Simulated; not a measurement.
# Where Cl_S puts its levels in the gap of Y2S3 (Pnma)

Charge states of Cl_S in Y2S3 (Pnma), set against the band edges. Model: a cell of 80 host atoms with 1 S taken out and 1 Cl put in.

Main program and level: unnamed code; place-levels on PBEsol runs: charge-transition levels and formation energies with image-charge correction and potential alignment at the atomic sites.

## Step 1: Starting point

The cell holds 80 atoms: 32 Y, 47 S and 1 Cl. Cell: a = 10.539 Å, b = 15.315 Å, c = 10.284 Å, α = 90.0°, β = 90.0°, γ = 90.0°. It derives from Y2S3 (space group Pnma). Nearest the centre at fractional (0.455, 0.438, 0.374): Cl31 at 0.00 Å, Y21 at 2.74 Å, Y41 at 2.74 Å, Y27 at 2.80 Å, Y47 at 2.80 Å, Y25 at 2.81 Å, S29 at 3.36 Å, S49 at 3.36 Å.

Coordinates:

```xyz
80
Lattice="10.5385 0.0000 0.0000 0.0000 15.3147 0.0000 0.0000 0.0000 10.2840" Properties=species:S:1:pos:R:3 pbc="T T T"
Y     5.1590    0.9572    1.9235
Y    10.4283    0.9572    3.2185
Y     5.3795    2.8715    8.3606
Y     0.1102    2.8715    7.0655
Y     7.3043    2.8715    5.1152
Y     2.0350    2.8715    0.0268
Y     3.2342    0.9572    5.1689
Y     8.5035    0.9572   10.2572
S     5.7479    0.9572    6.4352
S     0.4786    0.9572    8.9909
S     4.7907    2.8715    3.8488
S    10.0600    2.8715    1.2932
S     6.5346    2.8715    0.5723
S     1.2653    2.8715    4.5697
S     4.0039    0.9572    9.7117
S     9.2732    0.9572    5.7144
S     7.6761    0.9572    3.1003
S     2.4068    0.9572    2.0417
S     2.8625    2.8715    7.1837
S     8.1317    2.8715    8.2424
Y     5.1590    4.7858    1.9235
Y    10.4283    4.7858    3.2185
Y     5.3795    6.7002    8.3606
Y     0.1102    6.7002    7.0655
Y     7.3043    6.7002    5.1152
Y     2.0350    6.7002    0.0268
Y     3.2342    4.7858    5.1689
Y     8.5035    4.7858   10.2572
S     5.7479    4.7858    6.4352
S     0.4786    4.7858    8.9909
Cl    4.7907    6.7002    3.8488
S    10.0600    6.7002    1.2932
S     6.5346    6.7002    0.5723
S     1.2653    6.7002    4.5697
S     4.0039    4.7858    9.7117
S     9.2732    4.7858    5.7144
S     7.6761    4.7858    3.1003
S     2.4068    4.7858    2.0417
S     2.8625    6.7002    7.1837
S     8.1317    6.7002    8.2424
Y     5.1590    8.6145    1.9235
Y    10.4283    8.6145    3.2185
Y     5.3795   10.5289    8.3606
Y     0.1102   10.5289    7.0655
Y     7.3043   10.5289    5.1152
Y     2.0350   10.5289    0.0268
Y     3.2342    8.6145    5.1689
Y     8.5035    8.6145   10.2572
S     5.7479    8.6145    6.4352
S     0.4786    8.6145    8.9909
S     4.7907   10.5289    3.8488
S    10.0600   10.5289    1.2932
S     6.5346   10.5289    0.5723
S     1.2653   10.5289    4.5697
S     4.0039    8.6145    9.7117
S     9.2732    8.6145    5.7144
S     7.6761    8.6145    3.1003
S     2.4068    8.6145    2.0417
S     2.8625   10.5289    7.1837
S     8.1317   10.5289    8.2424
Y     5.1590   12.4432    1.9235
Y    10.4283   12.4432    3.2185
Y     5.3795   14.3575    8.3606
Y     0.1102   14.3575    7.0655
Y     7.3043   14.3575    5.1152
Y     2.0350   14.3575    0.0268
Y     3.2342   12.4432    5.1689
Y     8.5035   12.4432   10.2572
S     5.7479   12.4432    6.4352
S     0.4786   12.4432    8.9909
S     4.7907   14.3575    3.8488
S    10.0600   14.3575    1.2932
S     6.5346   14.3575    0.5723
S     1.2653   14.3575    4.5697
S     4.0039   12.4432    9.7117
S     9.2732   12.4432    5.7144
S     7.6761   12.4432    3.1003
S     2.4068   12.4432    2.0417
S     2.8625   14.3575    7.1837
S     8.1317   14.3575    8.2424
```

Known beforehand: the electronic dielectric constant, (8.76, 8.51, 9.09), and the static one, (17.61, 17.53, 18.94), computed on the host (DFPT, PBEsol).

The cell's shortest repeat is 10.3 Å.

## Step 2: What was run first

Levels follow from differences of total energies between charge states, each relaxed by itself.

Each atom starts 0.05 Å or so off its site in a random direction: a symmetric start keeps its symmetry, and would miss off-centre moves and Jahn–Teller distortions. Forces are taken at the zone centre alone. The cell holds 1 electron fewer than the neutral one, with a uniform background that keeps it neutral on the whole.

One of the inputs; charge, spin and start change from state to state.

File qp1.relax/input.yaml:

```yaml
crystal:
  lattice:
    - [10.5385497, 0.0, 0.0]
    - [0.0, 3.82867741, 0.0]
    - [0.0, 0.0, 10.28404068]
  atoms:
    - { symbol: "Y", position: [0.48953918, 0.25, 0.18703628] }
    - { symbol: "Y", position: [0.98953918, 0.25, 0.31296372] }
    - { symbol: "Y", position: [0.51046082, 0.75, 0.81296372] }
    - { symbol: "Y", position: [0.01046082, 0.75, 0.68703628] }
    - { symbol: "Y", position: [0.69310529, 0.75, 0.49738964] }
    - { symbol: "Y", position: [0.19310529, 0.75, 0.00261036] }
    - { symbol: "Y", position: [0.30689471, 0.25, 0.50261036] }
    - { symbol: "Y", position: [0.80689471, 0.25, 0.99738964] }
    - { symbol: S, position: [0.54541285, 0.25, 0.62574732] }
    - { symbol: S, position: [0.04541285, 0.25, 0.87425268] }
    - { symbol: S, position: [0.45458715, 0.75, 0.37425268] }
    - { symbol: S, position: [0.95458715, 0.75, 0.12574732] }
    - { symbol: S, position: [0.62006841, 0.75, 0.05565344] }
    - { symbol: S, position: [0.12006841, 0.75, 0.44434656] }
    - { symbol: S, position: [0.37993159, 0.25, 0.94434656] }
    - { symbol: S, position: [0.87993159, 0.25, 0.55565344] }
    - { symbol: S, position: [0.72838165, 0.25, 0.30147189] }
    - { symbol: S, position: [0.22838165, 0.25, 0.19852811] }
    - { symbol: S, position: [0.27161835, 0.75, 0.69852811] }
    - { symbol: S, position: [0.77161835, 0.75, 0.80147189] }
  supercell: [1, 4, 1]
  defects: [{ substitution: { at: 30, symbol: Cl } }]
total_charge: 1
basis:
  ecutwfc: 420
  xc_grid: 2
hamiltonian:
  xc: pbesol
kpoints:
  mp_grid: { grid: [1, 1, 1] }
scf:
  occupations: { method: fixed }
  max_iter: 80
output:
  forces: true
  charged_corrections:
    epsilon: [8.76, 8.51, 9.09]
    static_epsilon: [17.61, 17.53, 18.94]
relax:
  f_tol: 0.02
  max_steps: 80
  random_displacement: { amplitude: 0.05, seed: 7947 }
checkpoint:
  write: "../qp1.relax.run"
  compress: false
  write_wavefunctions: true
  write_every: 100000
```

On the command line:

```console
> dft run input.yaml --threads 4 --pin off --max-ram 6594MiB --backend cpu --events-out ev --progress --plain --runs-dir out
```

The run of this state that the levels use, under PBEsol:

File qp1.point/input.yaml:

```yaml
crystal:
  checkpoint: "../qp1.relax.run"
  host: checkpoint
total_charge: 1
basis:
  ecutwfc: 420
  xc_grid: 2
hamiltonian:
  xc: pbesol
kpoints:
  mp_grid: { grid: [1, 1, 1] }
scf:
  occupations: { method: fixed }
  max_iter: 80
output:
  forces: true
  eigenvalues: true
  charged_corrections:
    epsilon: [8.76, 8.51, 9.09]
    static_epsilon: [17.61, 17.53, 18.94]
    defect_position: [0.453713, 0.4375, 0.373145]
  eigenstates: { localisation: true }
  populations: true
  band_densities: [{ bands: [v1, v1] }, { bands: [c1, c1] }]
  write_density: true
  write_potential: true
  volumetric_format: npy
  elf: true
checkpoint:
  read: "../qp1.relax.run"
  write: "../qp1.point.run"
  compress: false
  write_wavefunctions: false
  write_every: 100000
```

Relaxations under PBEsol at the zone centre alone; times on 4 threads of Arm Neoverse V1, shared host:

| charge | moment (μB) | occupations | outcome | steps | largest displacement against the far atoms (Å) | time |
| --- | --- | --- | --- | --- | --- | --- |
| 0 | 1 | fixed | converged | 5 | 0.14 | 2.4 min |
| +1 | 0 | fixed | converged | 6 | 0.14 | 77 s |

Single points under PBEsol at the zone centre alone; times on 4 threads of Arm Neoverse V1, shared host:

| charge | moment (μB) | occupations | outcome | time |
| --- | --- | --- | --- | --- |
| 0 | 1 | fixed | converged | 44 s |
| +1 | 0 | fixed | converged | 18 s |

Distances (Å) from Cl31 to the nearest atoms after relaxation with PBEsol:

| charge | moment (μB) | 1. | 2. | 3. | 4. | 5. | 6. |
| --- | --- | --- | --- | --- | --- | --- | --- |
| 0 | 1 | Y 2.83 | Y 2.83 | Y 2.88 | Y 2.88 | Y 2.95 | S 3.35 |
| +1 | 0 | Y 2.83 | Y 2.83 | Y 2.88 | Y 2.88 | Y 2.95 | S 3.35 |

## Step 3: Placing the levels, PBEsol

A charged cell interacts with its images and the background, and its potential has another zero than the host's. place-levels removes the first by a point-charge model, screened by the static dielectric constant since the ions have relaxed around the charge, and the second by comparing potentials at atoms far from the defect.

The host is a run of the defect-free crystal in the same cutoffs, grids and k-points, so that basis and sampling errors cancel in part in the differences. The host is run in a cell of 20 atoms on a matching mesh. Its band edges are searched through the zone by a band path, so the gap is smaller than, or equal to, that on the mesh. Chemical potentials are energies per atom of S (S12 rings, Pnnm, not the stable S8 form) and Cl (Cl2 molecule), run with the same functional and cutoff.

File levels.point.yaml:

```yaml
host:
  run: host.point.run
states: [q0_M1.point.run, qp1.point.run]
geometry_from:
  q0_M1.point.run: q0_M1.relax.run
  qp1.point.run: qp1.relax.run
  host.point.run: host.relax.run
chemical_potentials:
  S:
    energy: -884.879081
    dataset: "<sha256 of the dataset>"
  Cl:
    energy: -1060.711994
    dataset: "<sha256 of the dataset>"
```

On the command line:

```console
> dft place-levels levels.point.yaml -- --threads 4 --pin off --max-ram 6594MiB
```

Numbers of over 12 decimals in the logs are rounded to 6 here.

The log of the run:

```text
(+1/0) 0.373 eV above the valence edge, 0.077 eV under the conduction edge
formation energy of charge +1: -1.010 eV with the Fermi level at the valence edge
formation energy of charge 0: -0.636 eV with the Fermi level at the valence edge
  edges by pbesol, gap 0.450 eV; the host is sampled to repeats of 10.28 Å
  the defect's cells are sampled to repeats of 10.28 Å, like sampling
  charge +1: -164276.7817 eV with its correction of +0.079 eV, at epsilon [17.61, 17.53, 18.94], aligned at sites: -0.0105 eV, mean over 57 atomic sites at or beyond 5.14 Å from the host's site at [0.4536, 0.4375, 0.3733] by the defect at [0.4537, 0.4375, [...]
  charge 0: +0.000 eV for its dipole among its images, +0.009 omitted
  of states[1] (qp1.point.run): how wide its charge is, is not read beside other atoms or cores, and a band state would take no correction. [...]
  of states[0] (q0_M1.point.run): its only k-point is the zone centre, where a defect's energies can be off by tenths of an eV or more: see "From the zone centre to a mesh" in the quickstart; stability_check_not_made
```

Elapsed: 0.2 s, on 4 threads of Arm Neoverse V1, shared host.

Levels between the charges placed, in eV above the valence top:

|  | gap (eV) | (+1/0) |
| --- | --- | --- |
| PBEsol | 0.45 | 0.37 |

Corrections by state:

| charge | moment (μB) | image terms and alignment (eV) | band filling (eV) | ε used | over the lowest of its charge, as the program ranks them, band filling apart (eV) |
| --- | --- | --- | --- | --- | --- |
| +1 | 0.0 | 0.079 | - | principal values (17.53, 17.61, 18.94) | 0.000 |
| 0 | 1.0 | 0.000 | - | - | 0.000 |

From the program's caveats on the states, each cut to its opening words:

- charge +1: how wide its charge is, is not read beside other atoms or cores, and a band state would take no correction
- charge +1, 0 (1 μB): its only k-point is the zone centre, where a defect's energies can be off by tenths of an eV or more
- charge 0 (1 μB): flagged: stability check not made

Chemical potentials of the elements' reference phases, run alike. Formation energy by charge state (elemental references; gap 0.45 eV):

| charge | at valence top (eV) | at conduction bottom (eV) | correction included (eV) |
| --- | --- | --- | --- |
| +1 | -1.01 | -0.56 | 0.08 |
| 0 | -0.64 | -0.64 | 0.00 |

Fermi level (eV), lowest formation energy (eV) and a bar from the least value:
```
     0.00      -1.01 
     0.04      -0.97 ###
     0.08      -0.93 #######
     0.12      -0.89 ##########
     0.16      -0.85 #############
     0.20      -0.81 ################
     0.25      -0.76 ####################
     0.29      -0.72 #######################
     0.33      -0.68 ##########################
     0.37      -0.64 ##############################
     0.41      -0.64 ##############################
     0.45      -0.64 ##############################
```

The lowest state changes at 0.37 eV (+1/0) above the valence top. The formation energy is negative across the gap (elemental references), so the host is not stable against this defect under these conditions.

## Step 4: Another choice

The levels are placed again with one choice changed, to see how much they rest on it.

levels.try0.yaml is levels.point.yaml with these lines changed:

```diff
+epsilon: 11.68
+static_epsilon: 23.96
```

On the command line:

```console
> dft place-levels levels.try0.yaml -- --threads 4 --pin off --max-ram 6594MiB
```

The log of the run:

```text
(+1/0) 0.396 eV above the valence edge, 0.053 eV under the conduction edge
formation energy of charge +1: -1.033 eV with the Fermi level at the valence edge
formation energy of charge 0: -0.636 eV with the Fermi level at the valence edge
  edges by pbesol, gap 0.450 eV; the host is sampled to repeats of 10.28 Å
[... the lines on each state left out ...]
```

The job ended after 0.21 s (4 threads of Arm Neoverse V1, shared host).

The change: single dielectric constants in place of the tensors, a third over their means.

Levels in eV above the valence top; the changed ones are not the defect's:

|  | gap (eV) | (+1/0) |
| --- | --- | --- |
| changed | 0.45 | 0.40 |
| as set up | 0.45 | 0.37 |

The largest shift is 0.02 eV.

## Step 5: Results

```
gap of the host                                                             : 0.45 eV (PBEsol)
level (plus 1/0)                                                            : 0.37 eV above the valence top
lowest of the charges placed, just above the valence top (0.02 eV)          : +1
lowest of the charges placed, just below the conduction bottom (0.02 eV)    : 0
lowest formation energy at mid-gap of the charges run, elemental references : -0.78 eV
```

Of the charges placed (0 and +1), the lowest changes at 0.37 eV (+1/0) above the valence top, in a gap of 0.45 eV. (+1/0) lies nearer to a band edge than the share of the finite-size correction in it (0.08 eV), and that correction holds for a localised charge alone. (+1/0) lies 0.08 eV from a band edge, less than the doubt on such levels. Charges above +1 and below 0 were not placed, so these runs say nothing of levels that involve them. States placed: +1 at 0 μB; 0 at 1 μB. Other spin states or structures, where not listed, weren't placed. Cl is taken at its element; compounds, which aren't counted here, bound the chemical potentials and would shift these formation energies. The lowest formation energy (elemental references) is negative across the gap, so the defect would form by itself: these chemical potentials lie beyond what competing compounds allow, or the host is unstable against it. What this leaves open: sampling at the zone centre alone can move energies of charged and open-shell states by tenths of an eV or more in cells of this size; PBEsol makes the gap too small and tends to spread out bound carriers; where a gas molecule sets a chemical potential or the host's formation energy, its binding is uncorrected.

[Logs are printed without paths, hosts, clocks, repeated set-up lines and the standing remarks that a program may print on its own settings, such as how far it seeks lower states.]

[Hosts, paths, dates, database ids (printed as entryN), source tags and the programs' standing remarks are cut or masked in the printed files.]

[Where a table of states has a column of steps, it counts the stored structures, which are thinned; the runs took as many ionic steps or more.]

[A defect's name tells the site on which it was built; relaxed atoms can leave that site.]

[For some hosts the program warned that the k-mesh of the response run may be too coarse for force constants and the static dielectric constant; such warnings are not shown here.]
